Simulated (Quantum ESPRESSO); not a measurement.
# AlAs under biaxial strain, [110] free, part 2 of 3

How do the gap, the valleys and the masses of AlAs change in a film strained to its substrate, grown along [110]? The cell was relaxed beforehand at this level; its volume lies 3.6 % over that of the starting entry.

Quantum ESPRESSO 7.5; DFT PBE, spin-orbit coupling, plane waves, PseudoDojo fully relativistic norm-conserving pseudopotentials, table fr-pbe-0.4-standard.

So far, gap (eV): step 4 (band edges, strain +0 %) 1.40; step 6 (strain -0.005) 1.35; step 8 (strain 0.005) 1.38.

### 9. Cell, strain -1 %

The cell differs from the one that the last finished run ended in (a 4.063 → 4.026 Å, b 4.063 → 4.026 Å, c 4.040 → 4.075 Å, α 60.2 → 59.6°, β 60.2 → 59.6°, γ 60.1 → 59.7°).

File relax.in:

```
&CONTROL
  calculation   = 'relax'
  prefix        = 'x'
  outdir        = './tmp'
  pseudo_dir    = './pseudo'
  tprnfor       = .true.
  tstress       = .true.
  forc_conv_thr = 1.5d-04
  etot_conv_thr = 1.0d-06
  nstep         = 40
/
&SYSTEM
  ibrav       = 0
  nat         = 2
  ntyp        = 2
  ecutwfc     = 84.0
  occupations = 'smearing'
  smearing    = 'gaussian'
  degauss     = 0.001
  noncolin    = .true.
  lspinorb    = .true.
/
&ELECTRONS
  conv_thr         = 1.0d-10
  mixing_beta      = 0.7
  electron_maxstep = 100
/
&IONS
/
ATOMIC_SPECIES
 Al     26.9815  Al.upf
 As     74.9216  As.upf
CELL_PARAMETERS angstrom
     0.023066162    2.858600095    2.835533933
     2.858600095    0.023066162    2.835533933
     2.881666256    2.881666256    0.000000000
ATOMIC_POSITIONS crystal
 Al     0.000000000   0.000000000   0.000000000
 As     0.750000000   0.750000000   0.750000000
K_POINTS automatic
 6 6 6 0 0 0
```

On the command line:

```console
$ OMP_NUM_THREADS=1 mpirun -n 4 pw.x -nk 4 -in relax.in > relax.out
```

The log of the run:

```text
[banner, memory and clock lines left out]
Program PWSCF v.7.5

     Message from routine setup:
     using ibrav=0 with symmetry is DISCOURAGED, use correct ibrav instead

     G-vector sticks info

     bravais-lattice index     =            0
     lattice parameter (alat)  =       7.6089  a.u.
     unit-cell volume          =     312.7087 (a.u.)^3
     number of atoms/cell      =            2
     number of atomic types    =            2
[...]
bfgs converged in   5 scf cycles and   4 bfgs steps
     (criteria: energy <  1.0E-06 Ry, force <  1.5E-04 Ry/Bohr)

     End of BFGS Geometry Optimization

     Final energy             =    -216.7888649484 Ry

     File ./tmp/x.bfgs deleted, as requested
Begin final coordinates

ATOMIC_POSITIONS (crystal)
Al              -0.0012002851       -0.0012002851        0.0012002851
As               0.7512002851        0.7512002851        0.7487997149
End final coordinates

     XML data file, charge density, pseudopotentials, collected wavefunctions
[key lines of the parts left out:]
!    total energy              =    -216.78886495 Ry
the Fermi energy is     6.7230 ev
convergence has been achieved in   2 iterations
```

Elapsed: 2.7 min, on 4 MPI ranks of Arm Neoverse V1, shared host; peak memory 0.17 GiB.

Relaxation path:

| step | energy less that of the first step (eV) | largest force (eV/Å) |
| --- | --- | --- |
| 1 | 0.0000 | 0.1230 |
| 2 | -0.0005 | 0.0773 |
| 3 | -0.0008 | 0.0269 |
| 4 | -0.0008 | 0.0001 |
| 5 | -0.0008 | 0.0000 |

Final coordinates:

```cif
data_structure
_symmetry_space_group_name_H-M 'P 1'
_symmetry_Int_Tables_number 1
_cell_length_a 4.0265
_cell_length_b 4.0265
_cell_length_c 4.0753
_cell_angle_alpha 59.598
_cell_angle_beta 59.598
_cell_angle_gamma 59.731
_cell_volume 46.34
loop_
_atom_site_label
_atom_site_type_symbol
_atom_site_fract_x
_atom_site_fract_y
_atom_site_fract_z
_atom_site_occupancy
Al1 Al 0.99880 0.99880 0.00120 1
As2 As 0.75120 0.75120 0.74880 1
```

With a free strain of +0.61 %, built into this cell, the stress on the free axis is gone.

### 10. Band edges, strain -1 %

File bands.in:

```
&CONTROL
  verbosity = 'high'
  calculation   = 'bands'
  prefix        = 'x'
  outdir        = './tmp'
  pseudo_dir    = './pseudo'
/
&SYSTEM
  nbnd = 34
  ibrav       = 0
  nat         = 2
  ntyp        = 2
  ecutwfc     = 84.0
  occupations = 'smearing'
  smearing    = 'gaussian'
  degauss     = 0.001
  noncolin    = .true.
  lspinorb    = .true.
/
&ELECTRONS
  diago_full_acc = .true.
  diago_thr_init = 1.0d-9
  conv_thr         = 1.0d-10
  mixing_beta      = 0.7
  electron_maxstep = 100
/
ATOMIC_SPECIES
 Al     26.9815  Al.upf
 As     74.9216  As.upf
CELL_PARAMETERS angstrom
     0.023066162    2.858600095    2.835533933
     2.858600095    0.023066162    2.835533933
     2.881666256    2.881666256    0.000000000
ATOMIC_POSITIONS crystal
 Al    -0.001200285  -0.001200285   0.001200285
 As     0.751200285   0.751200285   0.748799715
K_POINTS crystal
 212
   0.500000000  0.500000000  0.000000000 1
   0.500146844  0.518198413  0.018345257 1
   0.518198413  0.500146844  0.018345257 1
   0.518051570  0.518051570  0.000000000 1
   0.512972056  0.512972056  0.025944111 1
   0.487235613  0.512764387  0.000000000 1
   0.512868222  0.525632609  0.012972056 1
   0.487339447  0.500103834  0.012972056 1
      [... 204 more points cut here ...]
```

On the command line:

```console
$ OMP_NUM_THREADS=1 mpirun -n 4 pw.x -nk 4 -in bands.in > bands.out
```

The log of the run:

```text
[banner, memory and clock lines left out]
Program PWSCF v.7.5

     Atomic positions and unit cell read from directory:
     ./tmp/x.save/

     Message from routine setup:
     using ibrav=0 with symmetry is DISCOURAGED, use correct ibrav instead

     G-vector sticks info

     bravais-lattice index     =            0
     lattice parameter (alat)  =       7.6089  a.u.
     unit-cell volume          =     312.7087 (a.u.)^3
     number of atoms/cell      =            2
     number of atomic types    =            2
     number of electrons       =        18.00
[...]
k = 0.0256 0.0000 0.7100 (  4051 PWs)   bands (ev):

[...]
19.4245  19.4294

          k = 0.0000 0.0256 0.7100 (  4051 PWs)   bands (ev):

[...]
19.4245  19.4294

          k =-0.0000 0.0000 0.7356 (  4052 PWs)   bands (ev):

[...]
19.1274  19.1274

     [... levels at further points cut ...]
          k = 0.0111-0.0111-0.0111 (  4053 PWs)   bands (ev):

[...]
6.3886   6.3921   8.1712   8.1714  10.4486  10.4487  10.5324  10.5348
    10.6242  10.6268  15.0626  15.0627  15.1841  15.1849  15.3252  15.3262
    17.5891  17.5906

     XML data file, pseudopotentials, collected wavefunctions
```

Elapsed: 3.7 min, on 4 MPI ranks; peak memory 0.1 GiB; 15 min of CPU time.

Principal masses from central differences at 0.008 and 0.03 1/Å; none where several bands meet, where no mass tensor could be fitted or where the gap at the point is too small for a parabola; 0.04 and 0.08 1/Å away from Γ, extrapolated to zero step, since the plane-wave count jumps with k; none for the valence maximum, since another band lies close below it and the curvature changes within a few kT or between the two step lengths. Band extrema:

| band | point | k1 | k2 | k3 | valleys in the zone | degeneracy | E - E_VBM (eV) | direct gap there (eV) | m1 (m_e) | m2 (m_e) | m3 (m_e) | DOS mass of one valley (m_e) | conductivity mass (m_e) | non-parabolicity (1/eV) |
| --- | --- | --- | --- | --- | --- | --- | --- | --- | --- | --- | --- | --- | --- | --- |
| conduction | (0.5,0.5,0) | 0.5 | 0.5 | 0 | 1 | 2 | 1.292 | 3.48 | 0.201 | 0.312 | 0.877 | 0.38 | 0.322 | - |
| conduction | (0,0.5,0.5) | 0 | 0.5 | 0.5 | 2 | 2 | 1.346 | 3.53 | 0.239 | 0.24 | 0.873 | 0.369 | 0.316 | - |
| conduction | Γ | 0 | 0 | 0 | 1 | 2 | 1.731 | 1.731 | 0.101 | 0.106 | 0.113 | 0.106 | 0.106 | 0.67 |
| valence | Γ | 0 | 0 | 0 | 1 | 2 | 0 | 1.731 | - | - | - | - | - | - |

The gap is 1.292 eV, -106 meV against the first member of the series.

### 11. Cell, strain +1 %

The cell differs from the one that the last finished run ended in (a 4.026 → 4.076 Å, b 4.026 → 4.076 Å, c 4.075 → 4.029 Å, α 59.6 → 60.4°, β 59.6 → 60.4°, γ 59.7 → 60.3°).

Changes to relax.in since step 9:

```diff
@@ -33,5 +33,5 @@
 CELL_PARAMETERS angstrom
-     0.023066162    2.858600095    2.835533933
-     2.858600095    0.023066162    2.835533933
-     2.881666256    2.881666256    0.000000000
+    -0.022035058    2.870782389    2.892817447
+     2.870782389   -0.022035058    2.892817447
+     2.848747330    2.848747330    0.000000000
 ATOMIC_POSITIONS crystal
```

On the command line:

```console
$ OMP_NUM_THREADS=1 mpirun -n 4 pw.x -nk 4 -in relax.in > relax.out
```

The log of the run:

```text
[banner, memory and clock lines left out]
Program PWSCF v.7.5

     Message from routine setup:
     using ibrav=0 with symmetry is DISCOURAGED, use correct ibrav instead

     G-vector sticks info

     bravais-lattice index     =            0
     lattice parameter (alat)  =       7.7017  a.u.
     unit-cell volume          =     321.7530 (a.u.)^3
     number of atoms/cell      =            2
     number of atomic types    =            2
[...]
bfgs converged in   5 scf cycles and   4 bfgs steps
     (criteria: energy <  1.0E-06 Ry, force <  1.5E-04 Ry/Bohr)

     End of BFGS Geometry Optimization

     Final energy             =    -216.7888921440 Ry

     File ./tmp/x.bfgs deleted, as requested
Begin final coordinates

ATOMIC_POSITIONS (crystal)
Al               0.0010228609        0.0010228609       -0.0010228609
As               0.7489771391        0.7489771391        0.7510228609
End final coordinates

     XML data file, charge density, pseudopotentials, collected wavefunctions
[key lines of the parts left out:]
!    total energy              =    -216.78889214 Ry
the Fermi energy is     6.2384 ev
convergence has been achieved in   2 iterations
```

The job ended after 2.7 min (4 MPI ranks; peak memory 0.18 GiB; 11 min of CPU time).

With a free strain of -0.54 %, built into this cell, the stress on the free axis is gone.

### 12. Band edges, strain +1 %

File bands.in:

```
&CONTROL
  verbosity = 'high'
  calculation   = 'bands'
  prefix        = 'x'
  outdir        = './tmp'
  pseudo_dir    = './pseudo'
/
&SYSTEM
  nbnd = 34
  ibrav       = 0
  nat         = 2
  ntyp        = 2
  ecutwfc     = 84.0
  occupations = 'smearing'
  smearing    = 'gaussian'
  degauss     = 0.001
  noncolin    = .true.
  lspinorb    = .true.
/
&ELECTRONS
  diago_full_acc = .true.
  diago_thr_init = 1.0d-9
  conv_thr         = 1.0d-10
  mixing_beta      = 0.7
  electron_maxstep = 100
/
ATOMIC_SPECIES
 Al     26.9815  Al.upf
 As     74.9216  As.upf
CELL_PARAMETERS angstrom
    -0.022035058    2.870782389    2.892817447
     2.870782389   -0.022035058    2.892817447
     2.848747330    2.848747330    0.000000000
ATOMIC_POSITIONS crystal
 Al     0.001022861   0.001022861  -0.001022861
 As     0.748977139   0.748977139   0.751022861
K_POINTS crystal
 212
   0.500000000  0.500000000  0.000000000 1
   0.499859720  0.518275968  0.018135689 1
   0.518275968  0.499859720  0.018135689 1
   0.518416248  0.518416248  0.000000000 1
   0.512823869  0.512823869  0.025647737 1
   0.486977746  0.513022254  0.000000000 1
   0.512923061  0.525945315  0.012823869 1
   0.486878554  0.499900807  0.012823869 1
      [... 204 more points cut here ...]
```

On the command line:

```console
$ OMP_NUM_THREADS=1 mpirun -n 4 pw.x -nk 4 -in bands.in > bands.out
```

The log of the run:

```text
[banner, memory and clock lines left out]
Program PWSCF v.7.5

     Atomic positions and unit cell read from directory:
     ./tmp/x.save/

     Message from routine setup:
     using ibrav=0 with symmetry is DISCOURAGED, use correct ibrav instead

     G-vector sticks info

     bravais-lattice index     =            0
     lattice parameter (alat)  =       7.7017  a.u.
     unit-cell volume          =     321.7530 (a.u.)^3
     number of atoms/cell      =            2
     number of atomic types    =            2
     number of electrons       =        18.00
[...]
k = 0.0259 0.0000 0.7044 (  4184 PWs)   bands (ev):

[...]
18.8936  18.8983

          k = 0.0000 0.0259 0.7044 (  4184 PWs)   bands (ev):

[...]
18.8936  18.8983

          k =-0.0000 0.0000 0.7304 (  4184 PWs)   bands (ev):

[...]
18.7442  18.7442

     [... levels at further points cut ...]
          k = 0.0112-0.0112-0.0112 (  4207 PWs)   bands (ev):

[...]
6.1013   6.1021   7.6533   7.6535  10.0870  10.0900  10.1921  10.1949
    10.2617  10.2621  14.6062  14.6063  14.8231  14.8238  14.9624  14.9632
    17.1377  17.1387

     XML data file, pseudopotentials, collected wavefunctions
```

The job ended after 3.6 min (4 MPI ranks; peak memory 0.1 GiB; 14 min of CPU time).

Principal masses from central differences at 0.008 and 0.03 1/Å; none where several bands meet, where no mass tensor could be fitted or where the gap at the point is too small for a parabola; 0.04 and 0.08 1/Å away from Γ, extrapolated to zero step, since the plane-wave count jumps with k; none for the valence maximum, since another band lies close below it and the curvature changes within a few kT or between the two step lengths. Band extrema:

| band | point | k1 | k2 | k3 | valleys in the zone | degeneracy | E - E_VBM (eV) | direct gap there (eV) | m1 (m_e) | m2 (m_e) | m3 (m_e) | DOS mass of one valley (m_e) | conductivity mass (m_e) | non-parabolicity (1/eV) |
| --- | --- | --- | --- | --- | --- | --- | --- | --- | --- | --- | --- | --- | --- | --- |
| conduction | (0.5,0.5,0) | 0.5 | 0.5 | 0 | 1 | 2 | 1.387 | 3.453 | 0.202 | 0.304 | 0.897 | 0.381 | 0.321 | - |
| conduction | (0,0.5,0.5) | 0 | 0.5 | 0.5 | 2 | 2 | 1.365 | 3.524 | 0.246 | 0.247 | 0.922 | 0.382 | 0.326 | - |
| conduction | Γ | 0 | 0 | 0 | 1 | 2 | 1.51 | 1.51 | 0.0929 | 0.0975 | 0.101 | 0.0971 | 0.0971 | 0.73 |
| valence | Γ | 0 | 0 | 0 | 1 | 2 | 0 | 1.51 | - | - | - | - | - | - |

The gap is 1.365 eV, -33 meV against the first member of the series.

### 13. Cell, strain -2 %

The cell differs from the one that the last finished run ended in (a 4.076 → 4.003 Å, b 4.076 → 4.003 Å, c 4.029 → 4.102 Å, α 60.4 → 59.2°, β 60.4 → 59.2°, γ 60.3 → 59.4°).

Changes to relax.in since step 11:

```diff
@@ -33,5 +33,5 @@
 CELL_PARAMETERS angstrom
-    -0.022035058    2.870782389    2.892817447
-     2.870782389   -0.022035058    2.892817447
-     2.848747330    2.848747330    0.000000000
+     0.046939246    2.853831422    2.806892176
+     2.853831422    0.046939246    2.806892176
+     2.900770668    2.900770668    0.000000000
 ATOMIC_POSITIONS crystal
```

On the command line:

```console
$ OMP_NUM_THREADS=1 mpirun -n 4 pw.x -nk 4 -in relax.in > relax.out
```

The log of the run:

```text
[banner, memory and clock lines left out]
Program PWSCF v.7.5

     Message from routine setup:
     using ibrav=0 with symmetry is DISCOURAGED, use correct ibrav instead

     G-vector sticks info

     bravais-lattice index     =            0
     lattice parameter (alat)  =       7.5649  a.u.
     unit-cell volume          =     308.4547 (a.u.)^3
     number of atoms/cell      =            2
     number of atomic types    =            2
[...]
bfgs converged in   5 scf cycles and   4 bfgs steps
     (criteria: energy <  1.0E-06 Ry, force <  1.5E-04 Ry/Bohr)

     End of BFGS Geometry Optimization

     Final energy             =    -216.7879045864 Ry

     File ./tmp/x.bfgs deleted, as requested
Begin final coordinates

ATOMIC_POSITIONS (crystal)
Al              -0.0025694412       -0.0025694412        0.0025694412
As               0.7525694412        0.7525694412        0.7474305588
End final coordinates

     XML data file, charge density, pseudopotentials, collected wavefunctions
[key lines of the parts left out:]
!    total energy              =    -216.78790459 Ry
the Fermi energy is     6.9832 ev
convergence has been achieved in   3 iterations
```

Run time: 2.9 min. Hardware: 4 MPI ranks; peak memory 0.17 GiB; 12 min of CPU time.

With a free strain of +1.28 %, built into this cell, the stress on the free axis is gone.

### 14. Band edges, strain -2 %

File bands.in:

```
&CONTROL
  verbosity = 'high'
  calculation   = 'bands'
  prefix        = 'x'
  outdir        = './tmp'
  pseudo_dir    = './pseudo'
/
&SYSTEM
  nbnd = 34
  ibrav       = 0
  nat         = 2
  ntyp        = 2
  ecutwfc     = 84.0
  occupations = 'smearing'
  smearing    = 'gaussian'
  degauss     = 0.001
  noncolin    = .true.
  lspinorb    = .true.
/
&ELECTRONS
  diago_full_acc = .true.
  diago_thr_init = 1.0d-9
  conv_thr         = 1.0d-10
  mixing_beta      = 0.7
  electron_maxstep = 100
/
ATOMIC_SPECIES
 Al     26.9815  Al.upf
 As     74.9216  As.upf
CELL_PARAMETERS angstrom
     0.046939246    2.853831422    2.806892176
     2.853831422    0.046939246    2.806892176
     2.900770668    2.900770668    0.000000000
ATOMIC_POSITIONS crystal
 Al    -0.002569441  -0.002569441   0.002569441
 As     0.752569441   0.752569441   0.747430559
K_POINTS crystal
 212
   0.500000000  0.500000000  0.000000000 1
   0.500298825  0.518168055  0.018466880 1
   0.518168055  0.500298825  0.018466880 1
   0.517869231  0.517869231  0.000000000 1
   0.513058056  0.513058056  0.026116112 1
   0.487364546  0.512635454  0.000000000 1
   0.512846755  0.525482209  0.013058056 1
   0.487575847  0.500211301  0.013058056 1
      [... 204 more points cut here ...]
```

On the command line:

```console
$ OMP_NUM_THREADS=1 mpirun -n 4 pw.x -nk 4 -in bands.in > bands.out
```

The log of the run:

```text
[banner, memory and clock lines left out]
Program PWSCF v.7.5

     Atomic positions and unit cell read from directory:
     ./tmp/x.save/

     Message from routine setup:
     using ibrav=0 with symmetry is DISCOURAGED, use correct ibrav instead

     G-vector sticks info

     bravais-lattice index     =            0
     lattice parameter (alat)  =       7.5649  a.u.
     unit-cell volume          =     308.4547 (a.u.)^3
     number of atoms/cell      =            2
     number of atomic types    =            2
     number of electrons       =        18.00
[...]
k = 0.0255 0.0000 0.7131 (  4022 PWs)   bands (ev):

[...]
19.6388  19.6450

          k = 0.0000 0.0255 0.7131 (  4022 PWs)   bands (ev):

[...]
19.6388  19.6450

          k =-0.0000 0.0000 0.7386 (  4034 PWs)   bands (ev):

[...]
19.3186  19.3186

     [... levels at further points cut ...]
          k = 0.0110-0.0110-0.0110 (  3981 PWs)   bands (ev):

[...]
6.5841   6.5909   8.3971   8.3975  10.5416  10.5416  10.7287  10.7317
    10.8965  10.8991  15.2931  15.2932  15.2940  15.2948  15.5747  15.5759
    17.7242  17.7258

     XML data file, pseudopotentials, collected wavefunctions
```

Wall time 3.5 min (4 MPI ranks); peak memory 0.1 GiB.

Principal masses from central differences at 0.008 and 0.03 1/Å; none where several bands meet, where no mass tensor could be fitted or where the gap at the point is too small for a parabola; 0.04 and 0.08 1/Å away from Γ, extrapolated to zero step, since the plane-wave count jumps with k. Band extrema:

| band | point | k1 | k2 | k3 | valleys in the zone | degeneracy | E - E_VBM (eV) | direct gap there (eV) | m1 (m_e) | m2 (m_e) | m3 (m_e) | DOS mass of one valley (m_e) | conductivity mass (m_e) | non-parabolicity (1/eV) |
| --- | --- | --- | --- | --- | --- | --- | --- | --- | --- | --- | --- | --- | --- | --- |
| conduction | (0.5,0.5,0) | 0.5 | 0.5 | 0 | 1 | 2 | 1.146 | 3.356 | 0.177 | 0.411 | 0.842 | 0.394 | 0.324 | - |
| conduction | (0,0.5,0.5) | 0 | 0.5 | 0.5 | 2 | 2 | 1.287 | 3.528 | 0.234 | 0.238 | 0.852 | 0.362 | 0.311 | - |
| conduction | Γ | 0 | 0 | 0 | 1 | 2 | 1.76 | 1.76 | 0.099 | 0.11 | 0.126 | 0.111 | 0.11 | 0.67 |
| valence | Γ | 0 | 0 | 0 | 1 | 2 | 0 | 1.76 | 0.121 | 0.242 | 0.995 | 0.308 | 0.224 | - |

The gap is 1.146 eV, -252 meV against the first member of the series.

### 15. Cell, strain +2 %

The cell differs from the one that the last finished run ended in (a 4.003 → 4.101 Å, b 4.003 → 4.101 Å, c 4.102 → 4.009 Å, α 59.2 → 60.7°, β 59.2 → 60.7°, γ 59.4 → 60.5°).

Changes to relax.in since step 13:

```diff
@@ -33,5 +33,5 @@
 CELL_PARAMETERS angstrom
-     0.046939246    2.853831422    2.806892176
-     2.853831422    0.046939246    2.806892176
-     2.900770668    2.900770668    0.000000000
+    -0.043459891    2.877999312    2.921459204
+     2.877999312   -0.043459891    2.921459204
+     2.834539421    2.834539421    0.000000000
 ATOMIC_POSITIONS crystal
```

On the command line:

```console
$ OMP_NUM_THREADS=1 mpirun -n 4 pw.x -nk 4 -in relax.in > relax.out
```

The log of the run:

```text
[banner, memory and clock lines left out]
Program PWSCF v.7.5

     Message from routine setup:
     using ibrav=0 with symmetry is DISCOURAGED, use correct ibrav instead

     G-vector sticks info

     bravais-lattice index     =            0
     lattice parameter (alat)  =       7.7501  a.u.
     unit-cell volume          =     326.5192 (a.u.)^3
     number of atoms/cell      =            2
     number of atomic types    =            2
[...]
bfgs converged in   5 scf cycles and   4 bfgs steps
     (criteria: energy <  1.0E-06 Ry, force <  1.5E-04 Ry/Bohr)

     End of BFGS Geometry Optimization

     Final energy             =    -216.7879937527 Ry

     File ./tmp/x.bfgs deleted, as requested
Begin final coordinates

ATOMIC_POSITIONS (crystal)
Al               0.0018944900        0.0018944900       -0.0018944900
As               0.7481055100        0.7481055100        0.7518944900
End final coordinates

     XML data file, charge density, pseudopotentials, collected wavefunctions
[key lines of the parts left out:]
!    total energy              =    -216.78799375 Ry
the Fermi energy is     6.7140 ev
convergence has been achieved in   1 iterations
```

It took 2.8 min on 4 MPI ranks; peak memory 0.17 GiB; 11 min of CPU time.

With a free strain of -1.03 %, built into this cell, the stress on the free axis is gone.

(Part 2 of 3 ends here.)

[Launcher and loader lines and one remark on files are left out of these logs.]

[Logs are printed without paths, hosts, clocks, repeated set-up lines and the standing remarks that a program may print on its own settings, such as how far it seeks lower states.]

[Hosts, paths, dates, database ids (printed as entryN), source tags and the programs' standing remarks are cut or masked in the printed files.]
